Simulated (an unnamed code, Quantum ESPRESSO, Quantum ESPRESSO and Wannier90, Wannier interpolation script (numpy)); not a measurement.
## VIr: intrinsic spin Hall effect

How well does VIr turn a charge current into a spin current?

Program: Quantum ESPRESSO and Wannier90. Level of theory: PBE, plane waves, spinors with spin–orbit coupling; Wannier interpolation. Results are calculated unless marked as measured.

This is a report of a sequence of runs, with most program output left out.

## (1) Set-up

The structure is tetragonal, space group P4/mmm (No. 123). The conventional cell has a = 2.770 Å, b = 2.770 Å, c = 3.651 Å, α = 90.00°, β = 90.00°, γ = 90.00°. Nearest to V lie 8 Ir at 2.68 Å and 4 V at 2.77 Å. Nearest to Ir lie 8 V at 2.68 Å and 4 Ir at 2.77 Å. Farther neighbours are not listed.

The cell is taken from the Crystallography Open Database. 

## (2) SCF on spinors

Without spin–orbit coupling the spin Hall conductivity of a non-magnetic crystal vanishes, so the run uses two-component states. It also sets the energy scale for the windows of the Wannier step.

The input, scf.in:

```
&control
  calculation = 'scf', prefix = 'w', outdir = './tmp', pseudo_dir = './pseudo'
/
&system
  ibrav = 0, nat = 2, ntyp = 2
  ecutwfc = 71
  occupations = 'smearing', smearing = 'fd', degauss = 0.003675
  nbnd = 55
  noncolin = .true., lspinorb = .true.
/
&electrons
  conv_thr = 1e-09, mixing_beta = 0.2, mixing_mode = 'plain', electron_maxstep = 100
/
CELL_PARAMETERS angstrom
 2.76973726 0.00000000 0.00000000
 0.00000000 2.76973726 0.00000000
 0.00000000 0.00000000 3.65100000
ATOMIC_SPECIES
 V 1.0 V.upf
 Ir 1.0 Ir.upf
ATOMIC_POSITIONS crystal
 V 0.50000000 0.50000000 0.50000000
 Ir 0.00000000 0.00000000 0.00000000
K_POINTS automatic
 6 6 4 0 0 0
```

Run with:

```
$ OMP_NUM_THREADS=1 mpirun -n 2 pw.x -nk 2 -in scf.in > scf.out
```

Elapsed: 62 s, on 2 MPI ranks of Arm Neoverse V1, shared host; 2.1 min of CPU time.

Numbers from this step:

| Quantity | Value |
| --- | --- |
| Fermi energy | 21.12 eV |

The run, held to time reversal, converged; its Fermi energy lies at 21.12 eV on this program's zero.

## (3) Reference path

A path that lies mostly off the mesh serves as the test of the interpolation.

The input, bands.in:

```
&control
  calculation = 'bands', prefix = 'w', outdir = './tmp', pseudo_dir = './pseudo', verbosity = 'low'
/
&system
  ibrav = 0, nat = 2, ntyp = 2
  ecutwfc = 71
  occupations = 'smearing', smearing = 'fd', degauss = 0.003675
  nbnd = 55
  noncolin = .true., lspinorb = .true.
/
&electrons
  conv_thr = 1e-09, mixing_beta = 0.2, mixing_mode = 'plain', electron_maxstep = 100, diago_full_acc = .true.
/
CELL_PARAMETERS angstrom
 2.76973726 0.00000000 0.00000000
 0.00000000 2.76973726 0.00000000
 0.00000000 0.00000000 3.65100000
ATOMIC_SPECIES
 V 1.0 V.upf
 Ir 1.0 Ir.upf
ATOMIC_POSITIONS crystal
 V 0.50000000 0.50000000 0.50000000
 Ir 0.00000000 0.00000000 0.00000000
K_POINTS crystal_b
6
 0.00000000 0.00000000 0.00000000 10
 0.00000000 0.50000000 0.00000000 10
 0.50000000 0.50000000 0.00000000 10
 0.00000000 0.00000000 0.00000000 10
 0.00000000 0.00000000 0.50000000 10
 0.00000000 0.50000000 0.50000000 10
```

Run with:

```
$ OMP_NUM_THREADS=1 mpirun -n 2 pw.x -nk 2 -in bands.in > bands.out
```

Elapsed: 80 s, on 2 MPI ranks; 2.7 min of CPU time.

## (4) Non-self-consistent run

This interface needs every point of a uniform mesh, without symmetry, and many empty states for the outer window.

The input, nscf.in:

```
&control
  calculation = 'nscf', prefix = 'w', outdir = './tmp', pseudo_dir = './pseudo', verbosity = 'low'
/
&system
  ibrav = 0, nat = 2, ntyp = 2
  ecutwfc = 71
  occupations = 'smearing', smearing = 'fd', degauss = 0.003675
  nbnd = 90
  noncolin = .true., lspinorb = .true.
  nosym = .true., noinv = .true.
/
&electrons
  conv_thr = 1e-09, mixing_beta = 0.2, mixing_mode = 'plain', electron_maxstep = 100, diago_full_acc = .true.
/
CELL_PARAMETERS angstrom
 2.76973726 0.00000000 0.00000000
 0.00000000 2.76973726 0.00000000
 0.00000000 0.00000000 3.65100000
ATOMIC_SPECIES
 V 1.0 V.upf
 Ir 1.0 Ir.upf
ATOMIC_POSITIONS crystal
 V 0.50000000 0.50000000 0.50000000
 Ir 0.00000000 0.00000000 0.00000000
K_POINTS crystal
100
 0.0000000000 0.0000000000 0.0000000000 0.01000000
 0.0000000000 0.0000000000 0.2500000000 0.01000000
 0.0000000000 0.0000000000 0.5000000000 0.01000000
 ... (the rest of the uniform mesh)
```

Run with:

```
$ OMP_NUM_THREADS=1 mpirun -n 2 pw.x -nk 2 -in nscf.in > nscf.out
```

It took 63 s on 2 MPI ranks.

The run ended with an error.

The Davidson solver's overlap matrix lost its positive definiteness, a known stop of this solver when many empty states are asked for; the log doesn't name the cause.

## (5) Summary of results

```
Hall conductivities : none obtained
```

**Reading.** No Hall value is taken from this chain: it ended before the sums over the zone.

[Logs and program files are shortened in this print: banners, set-up blocks, solver, clock and traceback lines can be left out without a mark of their own.]

[Logs are printed without paths, hosts, clocks, repeated set-up lines and the standing remarks that a program may print on its own settings, such as how far it seeks lower states.]

[Hosts, paths, dates, database ids (printed as entryN), source tags and the programs' standing remarks are cut or masked in the printed files.]

[Where a cell is said to come from a database of computed structures, the database is the Materials Project.]

[Lattice constants of own cells that a recipe calls measured were typed without a cited source.]

[This study's Quantum ESPRESSO runs used version 7.5.]
